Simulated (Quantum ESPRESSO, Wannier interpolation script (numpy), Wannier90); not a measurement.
# Co: cost and accuracy of the Hall conductivities, part 2 of 2

Cheaper and tighter settings are run for Co. Which results move, and what do they cost?

Quantum ESPRESSO and Wannier90; PBE, plane waves, spinors with spin–orbit coupling; Wannier interpolation.

So far. Step 7 (Self-consistent run, Quantum ESPRESSO): The run ends ferromagnetic, in the typed pattern. Step 7 (Self-consistent run, Quantum ESPRESSO): Against the run before, the free energy moves by -307 meV an atom.

### 9. Sums over the zone

Level of this step: Wannier interpolation of PBE plane-wave DFT on spinors with spin-orbit coupling, PseudoDojo norm-conserving fully relativistic potentials; rigid bands, intrinsic parts; majority spin along the axis (Wannier interpolation script (numpy)).

The same sums are made on Wannier90's model.

The input, berry.in:

```
seed = w
model = wannier90
reduce_mesh = true
fermi_energy = 18.72958
temperature = 100
threads = 4
electrons = 18
moments = 0.000 -0.000 1.770  -0.000 0.000 1.770
meshes = 36 36 24  72 72 48  108 108 72
outer_window = 9.59 65.72
frozen_window = 9.59 21.73
broadening = 0.2
plane = -0.5 -0.0 -0.5  1 0 0  0 0 1
plane_points = 61
node_window = 0.2
node_mesh = 14
```

Run with:

```bash
> python berry.py berry.in
```

What it wrote:

```text
Wannier interpolation of Berry-phase quantities

 bands 74, functions 36, k-points 144 (6 6 4), neighbours 8
 states in the outer window: 54 to 72; frozen: 20 to 24
 subspace: Omega_I = 20.0782 A^2 [...]; least singular value of the projections 2.57e-01; [...]; share on the trial orbitals 0.9777
 total spread 37.5110 A^2
   n      centre (A)                     spread (A^2)
   1    0.0000    1.4476    1.0175     1.7141
   2    0.0000    1.4476    1.0175     1.7197
   3    0.0000    1.4477    1.0175     1.7264
   4    0.0000    1.4477    1.0175     1.7423
   5    0.0000    1.4626    1.0175     1.6746
   6    0.0000    1.4771    1.0175     1.7002
[...]
sums are averaged over 24 operations of the point group (12 with time reversal)
 Fermi level of the model for 18 electrons at 100 K: 18.7428 eV (+13 meV from the typed one)
 model ready after 13 s

 anomalous Hall conductivity at the Fermi level (S/cm)
   mesh            T = 0: yz          zx          xy    |  T: yz          zx          xy       seconds   points summed
   36   36   24          0.0         0.0      -410.9  |         0.0         0.0      -379.5      25.5     31104
   72   72   48          0.0         0.0      -308.4  |         0.0         0.0      -393.5      16.5     19152
  108  108   72          0.0         0.0      -359.7  |         0.0         0.0      -435.9      44.2     53280
 mesh 36 36 24: spin Hall z:xy x:yz y:zx    -105.5    1357.3    -198.6; orbital    1610.0    2044.9    2088.6; Nernst   0.000   0.000  -0.373
 mesh 72 72 48: spin Hall z:xy x:yz y:zx    -116.2    1186.3     -67.4; orbital    1720.3    2047.7    1906.6; Nernst   0.000   0.000   0.241
 mesh 108 108 72: spin Hall z:xy x:yz y:zx    -110.6    1200.6    -112.8; orbital    1667.0    2049.1    1986.5; Nernst   0.000   0.000   0.425
 largest part removed by the averaging on the shifted mesh 36 36 24 (noise of model and mesh): ahc 7, shc 83, ohc 69

 at the Fermi level, T = 100 K: states below 18.000, density of states 1.778 /eV a cell
 anomalous Nernst conductivity yz zx xy (A/(m K)):     0.000     0.000     0.425
 plasma energies xx yy zz (eV):    5.852    5.852    6.250
 spin moment of the model (muB):    0.000    0.000    3.304
 orbital moment about the atoms (muB):   0.0000   0.0000   0.1883
 spin Hall conductivity ((hbar/e) S/cm); rows current, columns field
   x         0.0        0.0        0.0
             0.0        0.0     1200.6
             0.0      112.8        0.0
   y         0.0        0.0    -1200.6
             0.0        0.0        0.0
          -112.8        0.0        0.0
   z         0.0     -110.6        0.0
           110.6        0.0        0.0
             0.0        0.0        0.0
 orbital (atom-centred) Hall conductivity ((hbar/e) S/cm); rows current, columns field
   x         0.0        0.0        0.0
             0.0        0.0     2049.1
             0.0    -1986.5        0.0
   y         0.0        0.0    -2049.1
             0.0        0.0        0.0
          1986.5        0.0        0.0
   z         0.0     1667.0        0.0
         -1667.0        0.0        0.0
             0.0        0.0        0.0
[...]
curvature map on 61 x 61 points: largest |Omega| x y z (A^2)     1282.8      740.4     1421.0

 touching points of neighbouring bands within 0.2 eV: 40 found (13 s; the search isn't exhaustive)
    k (fractional)              lower band  E-EF (eV)  Chern number
  -0.0658  -0.0658  -0.2158       20       0.093 line or unresolved
   0.0027   0.0127   0.0052       20      -0.143 line or unresolved
   0.4108  -0.0591  -0.4503       18       0.135 line or unresolved
  -0.0591   0.4108  -0.4504       18       0.135 line or unresolved
  -0.3213   0.0000  -0.4872       18      -0.106 line or unresolved
   0.0000  -0.3214  -0.4872       18      -0.106 line or unresolved
   0.0652   0.0994   0.0000       20      -0.186 line or unresolved
  -0.3213   0.3213   0.4872       18      -0.106 line or unresolved
   0.3214  -0.3214   0.4872       18      -0.106 line or unresolved
   0.4434   0.0000  -0.4968       16       0.006 line or unresolved
   0.0000   0.4434  -0.4968       16       0.006       +1
   0.0710   0.0946   0.0000       20      -0.183 line or unresolved
  -0.3214   0.0000   0.4872       18      -0.106 line or unresolved
   0.0000  -0.3213   0.4872       18      -0.106 line or unresolved
  -0.4108   0.3518  -0.4503       18       0.135 line or unresolved
   0.3517  -0.4108  -0.4504       18       0.135 line or unresolved
   0.0658   0.0658   0.2158       20       0.093 line or unresolved
  -0.1006   0.1643   0.0000       20      -0.187 line or unresolved
   0.1642  -0.1009   0.0000       20      -0.188 line or unresolved
  -0.4108   0.0591   0.4503       18       0.135 line or unresolved
   0.0591  -0.4108   0.4504       18       0.135 line or unresolved
   0.1650  -0.0977   0.0000       20      -0.185 line or unresolved
  -0.0977   0.1650   0.0000       20      -0.185 line or unresolved
  -0.0658   0.1317   0.2158       20       0.093 line or unresolved
   0.1317  -0.0658   0.2158       20       0.093 line or unresolved
  -0.1661   0.0749   0.0000       20      -0.181 line or unresolved
   0.0749  -0.1661   0.0000       20      -0.181 line or unresolved
  -0.0724  -0.0934   0.0000       20      -0.182 line or unresolved
  -0.0934  -0.0724   0.0000       20      -0.182 line or unresolved
  -0.3214   0.3214  -0.4872       18      -0.106 line or unresolved
   0.3213  -0.3213  -0.4872       18      -0.106 line or unresolved
   0.0658  -0.1317   0.2158       20       0.093 line or unresolved
  -0.1317   0.0658   0.2158       20       0.093 line or unresolved
   0.3518  -0.4108   0.4503       18       0.135 line or unresolved
  -0.4108   0.3517   0.4504       18       0.135 line or unresolved
   0.1317  -0.0658  -0.2158       20       0.093 line or unresolved
  -0.0658   0.1317  -0.2158       20       0.093 line or unresolved
  -0.1033  -0.0600   0.0000       20      -0.190 line or unresolved
  -0.0601  -0.1033   0.0000       20      -0.190 line or unresolved
  -0.0034   0.0233   0.0000       21      -0.072 line or unresolved

 done after 120 s
```

Run time: 2 min. Hardware: 4 threads of Arm Neoverse V1, shared host; peak memory 0.59 GiB; 6.7 min of CPU time.

The model follows the run's bands within 1.5 eV of the Fermi energy to 6.3 meV r.m.s. and 70 meV at worst, inside the 50 and 400 meV that were set as limits.

On the meshes from coarse to fine the Hall conductivity along the spin axis at 100 K reads -379, -394 and -436 S/cm. The last step changes it by about 10 %.

On the meshes from coarse to fine the spin Hall component z:xy at 100 K reads -106, -116 and -111 (hbar/e) S/cm. The last step changes it by about 5 %.

### 10. SCF on spinors, Quantum ESPRESSO

The chain is run anew with the cutoff, the self-consistent mesh, the Wannier mesh and the top of the frozen window raised together, so their effects aren't told apart.

Starting order: parallel moments, majority spin along (0.00, 0.00, 1.00).

The input, scf.in:

```
&control
  calculation = 'scf', prefix = 'w', outdir = './tmp', pseudo_dir = './pseudo'
/
&system
  ibrav = 0, nat = 2, ntyp = 1
  ecutwfc = 96
  occupations = 'smearing', smearing = 'fd', degauss = 0.003675
  nbnd = 55
  noncolin = .true., lspinorb = .true.
  starting_magnetization(1) = 0.176, angle1(1) = 0.0000, angle2(1) = 0.0000
/
&electrons
  conv_thr = 1e-09, mixing_beta = 0.4, mixing_mode = 'plain', electron_maxstep = 100
/
CELL_PARAMETERS angstrom
 2.50740000 0.00000000 0.00000000
 -1.25370000 2.17147210 0.00000000
 0.00000000 0.00000000 4.06990000
ATOMIC_SPECIES
 Co 1.0 Co.upf
ATOMIC_POSITIONS crystal
 Co 0.33333333 0.66666667 0.25000000
 Co 0.66666667 0.33333333 0.75000000
K_POINTS automatic
 12 12 7 0 0 0
```

Run with:

```bash
> OMP_NUM_THREADS=1 mpirun -n 4 pw.x -nk 4 -in scf.in > scf.out
```

What it wrote:

```text
[excerpt: banner, timings and solver notes left out]
[banner, memory and clock lines left out]
     bravais-lattice index     =            0
     lattice parameter (alat)  =       4.7383  a.u.
     unit-cell volume          =     149.5403 (a.u.)^3
     number of atoms/cell      =            2
     number of atomic types    =            1
     number of electrons       =        34.00
[...]
xc contribution           =    -112.10864967 Ry
     ewald contribution        =    -396.25135990 Ry
     total magnetization       =     0.00     0.00     3.32 Bohr mag/cell
     absolute magnetization    =     3.68 Bohr mag/cell
     convergence has been achieved in  10 iterations
     XML data file, charge density, pseudopotentials, collected wavefunctions
                                        0.00s GPU  (     722 calls)
                                        0.00s GPU  (     722 calls)
[key lines of the parts left out:]
!    total energy              =    -612.06601214 Ry
the Fermi energy is    18.7422 ev
```

It took 86 s on 4 MPI ranks.

This step gave:

```
Fermi energy           : 18.74 eV
magnetization          : 0, 0, 3.32 μB
absolute magnetization : 3.68 μB
```

The run ends ferromagnetic, in the typed pattern.

Against the run before, the free energy moves by -26 meV an atom.

### 11. Wannier90

Wannier90 is run for this member, with no localisation steps.

The input, w.win:

```
num_wann = 36
num_bands = 74
exclude_bands = 1-16
dis_win_max = 65.72
dis_froz_max = 22.74
dis_num_iter = 100
dis_conv_tol = 1e-7
dis_mix_ratio = 0.8
num_iter = 0
conv_tol = 1e-6
conv_window = 4
num_print_cycles = 50
guiding_centres = true
spinors = true
spn_formatted = true
write_u_matrices = true
begin projections
f=0.333333,0.666667,0.250000:s;p;d
f=0.666667,0.333333,0.750000:s;p;d
end projections
begin unit_cell_cart
ang
 2.50740000 0.00000000 0.00000000
 -1.25370000 2.17147210 0.00000000
 0.00000000 0.00000000 4.06990000
end unit_cell_cart
begin atoms_frac
Co 0.33333333 0.66666667 0.25000000
Co 0.66666667 0.33333333 0.75000000
end atoms_frac
mp_grid = 8 8 4
begin kpoints
 0.0000000000 0.0000000000 0.0000000000
 0.0000000000 0.0000000000 0.2500000000
 0.0000000000 0.0000000000 0.5000000000
 ... (the rest of the uniform mesh)
end kpoints
```

Run with:

```bash
> OMP_NUM_THREADS=1 mpirun -n 4 wannier90.x w > wannier90.out
```

What it wrote:

```text
[excerpt: banners, tables of k-points and intermediate centres left out]
                                    SYSTEM
                                    ------
                              Lattice Vectors (Ang)
                    a_1     2.507400   0.000000   0.000000
                    a_2    -1.253700   2.171472   0.000000
                    a_3     0.000000   0.000000   4.069900
                   Unit Cell Volume:      22.15958  (Ang^3)
                        Reciprocal-Space Vectors (Ang^-1)
                    b_1     2.505857   1.446757  -0.000000
[...]
 All done: wannier90 exiting
```

Numbers from this step:

- gauge-invariant spread: 20.73 Å²
- diagonal spread: 0.02228 Å²
- off-diagonal spread: 18.30 Å²
- total spread: 39.05 Å²

### 12. Berry-phase sums

The same sums are made on Wannier90's model.

The input, berry.in:

```
seed = w
model = wannier90
reduce_mesh = true
fermi_energy = 18.74222
temperature = 100
threads = 4
electrons = 18
moments = 0.000 -0.000 1.741  -0.000 0.000 1.741
meshes = 40 40 20  80 80 40  120 120 60
outer_window = 9.58 65.72
frozen_window = 9.58 22.74
broadening = 0.2
plane = -0.5 -0.0 -0.5  1 0 0  0 0 1
plane_points = 61
node_window = 0.2
node_mesh = 14
```

Run with:

```bash
> python berry.py berry.in
```

What it wrote:

```text
Wannier interpolation of Berry-phase quantities

 bands 74, functions 36, k-points 256 (8 8 4), neighbours 8
 states in the outer window: 54 to 72; frozen: 20 to 24
 subspace: Omega_I = 20.7290 A^2 [...]; least singular value of the projections 2.57e-01; [...]; share on the trial orbitals 0.9757
 total spread 39.0468 A^2
   n      centre (A)                     spread (A^2)
   1    0.0000    1.4476    1.0175     1.7910
   2    0.0000    1.4476    1.0175     1.8261
   3    0.0000    1.4477    1.0175     1.7707
   4    0.0000    1.4477    1.0175     1.8130
   5    0.0000    1.4743    1.0175     1.7800
   6    0.0000    1.4686    1.0175     1.8068
[...]
sums are averaged over 24 operations of the point group (12 with time reversal)
 Fermi level of the model for 18 electrons at 100 K: 18.7490 eV (+7 meV from the typed one)
 model ready after 26 s

 anomalous Hall conductivity at the Fermi level (S/cm)
   mesh            T = 0: yz          zx          xy    |  T: yz          zx          xy       seconds   points summed
   40   40   20          0.0         0.0      -419.8  |         0.0         0.0      -616.8      28.1     32000
   80   80   40          0.0         0.0      -270.6  |         0.0         0.0      -585.9      16.1     21504
  120  120   60          0.0         0.0      -415.5  |         0.0         0.0      -446.9      42.7     55296
 mesh 40 40 20: spin Hall z:xy x:yz y:zx    -121.5     968.5    -167.9; orbital    1706.5    1992.4    1960.9; Nernst   0.000   0.000   2.087
 mesh 80 80 40: spin Hall z:xy x:yz y:zx    -103.4     927.4    -143.7; orbital    1670.5    1998.9    1993.5; Nernst   0.000   0.000  -2.963
 mesh 120 120 60: spin Hall z:xy x:yz y:zx    -102.6    1054.4    -168.3; orbital    1702.9    1990.8    1940.8; Nernst   0.000   0.000   0.164
 largest part removed by the averaging on the shifted mesh 40 40 20 (noise of model and mesh): ahc 19, shc 71, ohc 39

 at the Fermi level, T = 100 K: states below 17.998, density of states 1.752 /eV a cell
 anomalous Nernst conductivity yz zx xy (A/(m K)):     0.000     0.000     0.164
 plasma energies xx yy zz (eV):    5.792    5.792    6.260
 spin moment of the model (muB):    0.000    0.000    3.281
 orbital moment about the atoms (muB):   0.0000   0.0000   0.1860
 spin Hall conductivity ((hbar/e) S/cm); rows current, columns field
   x         0.0        0.0        0.0
             0.0        0.0     1054.4
             0.0      168.3        0.0
   y         0.0        0.0    -1054.4
             0.0        0.0        0.0
          -168.3        0.0        0.0
   z         0.0     -102.6        0.0
           102.6        0.0        0.0
             0.0        0.0        0.0
 orbital (atom-centred) Hall conductivity ((hbar/e) S/cm); rows current, columns field
   x         0.0        0.0        0.0
             0.0        0.0     1990.8
             0.0    -1940.8        0.0
   y         0.0        0.0    -1990.8
             0.0        0.0        0.0
          1940.8        0.0        0.0
   z         0.0     1702.9        0.0
         -1702.9        0.0        0.0
             0.0        0.0        0.0
[...]
curvature map on 61 x 61 points: largest |Omega| x y z (A^2)      202.3      116.8      142.6

 touching points of neighbouring bands within 0.2 eV: 40 found (17 s; the search isn't exhaustive)
    k (fractional)              lower band  E-EF (eV)  Chern number
  -0.4110   0.3559   0.4465       18       0.143 line or unresolved
   0.3559  -0.4110   0.4465       18       0.143 line or unresolved
  -0.0611  -0.0611  -0.2041       20       0.061       -1
  -0.3211   0.0000  -0.4900       18      -0.105 line or unresolved
   0.0000  -0.3211  -0.4900       18      -0.105 line or unresolved
   0.0843   0.0822   0.0000       20      -0.193 line or unresolved
   0.4390  -0.0007  -0.4989       16      -0.014 line or unresolved
  -0.0007   0.4390  -0.4989       16      -0.014 line or unresolved
   0.0769   0.0893   0.0000       20      -0.193 line or unresolved
   0.0041   0.0098   0.0000       20      -0.152 line or unresolved
   0.0098   0.0041   0.0000       20      -0.152 line or unresolved
   0.3211  -0.3211  -0.4900       18      -0.105 line or unresolved
  -0.3211   0.3211  -0.4900       18      -0.105 line or unresolved
   0.0611   0.0611   0.2041       20       0.061       +1
   0.0141  -0.0089   0.0000       20      -0.152 line or unresolved
  -0.0818   0.1664   0.0000       20      -0.193 line or unresolved
   0.1664  -0.0818   0.0000       20      -0.193 line or unresolved
   0.0223  -0.0179   0.0000       21      -0.080 line or unresolved
   0.0611  -0.1223   0.2041       20       0.061       +1
  -0.1223   0.0611   0.2041       20       0.061 line or unresolved
  -0.1664   0.0855   0.0000       20      -0.193 line or unresolved
   0.0855  -0.1664   0.0000       20      -0.193 line or unresolved
   0.1223  -0.0611   0.2041       20       0.061 line or unresolved
  -0.0611   0.1223   0.2041       20       0.061       +1
  -0.0676  -0.0973   0.0000       20      -0.197 line or unresolved
  -0.0973  -0.0676   0.0000       20      -0.197 line or unresolved
   0.0036   0.0185   0.0000       21      -0.080 line or unresolved
  -0.0829  -0.0835   0.0000       20      -0.193 line or unresolved
   0.3211   0.0000  -0.4900       18      -0.105 line or unresolved
   0.0000   0.3211  -0.4900       18      -0.105 line or unresolved
   0.0165  -0.3341   0.5000       17      -0.135 line or unresolved
  -0.3341   0.0164   0.5000       17      -0.135 line or unresolved
   0.4400   0.0174  -0.5000       17       0.097 line or unresolved
   0.0174   0.4400   0.5000       17       0.097 line or unresolved
   0.4791  -0.0412   0.5000       17       0.193 line or unresolved
  -0.0412   0.4791   0.5000       17       0.193 line or unresolved
   0.2505   0.0947  -0.5000       17      -0.173 line or unresolved
   0.0947   0.2505  -0.5000       17      -0.173 line or unresolved
   0.0551  -0.4110  -0.4465       18       0.143 line or unresolved
  -0.4110   0.0551  -0.4465       18       0.143 line or unresolved

 done after 141 s
```

Run time: 2.4 min. Hardware: 4 threads; peak memory 0.87 GiB; 7.4 min of CPU time.

The model could not be held against a path, so its sums are not taken as properties.

This step gave:

| Item | Value |
| --- | --- |
| least singular value of the projections | 0.2568 |

### 13. Outcome

```yaml
comparison: none obtained
```

**Reading.** Fewer than two runs gave values that stand (979.6 eV, SCF 8×8×4, Wannier 5×5×3: the model could not be checked on a path and 1306.1 eV, SCF 12×12×7, Wannier 8×8×4: the model could not be checked on a path), so the series gives no comparison. In doubt for 1115.7 eV, SCF 10×10×5, Wannier 6×6×4: the spin Hall value (on the coarsest mesh the averaging over the point group removed a part that isn't small against it).

[Logs and program files are shortened in this print: banners, set-up blocks, solver, clock and traceback lines can be left out without a mark of their own.]

[Logs are printed without paths, hosts, clocks, repeated set-up lines and the standing remarks that a program may print on its own settings, such as how far it seeks lower states.]

[Hosts, paths, dates, database ids (printed as entryN), source tags and the programs' standing remarks are cut or masked in the printed files.]

[Where a cell is said to come from a database of computed structures, the database is the Materials Project.]

[Lattice constants of own cells that a recipe calls measured were typed without a cited source.]

[This study's Quantum ESPRESSO runs used version 7.5.]
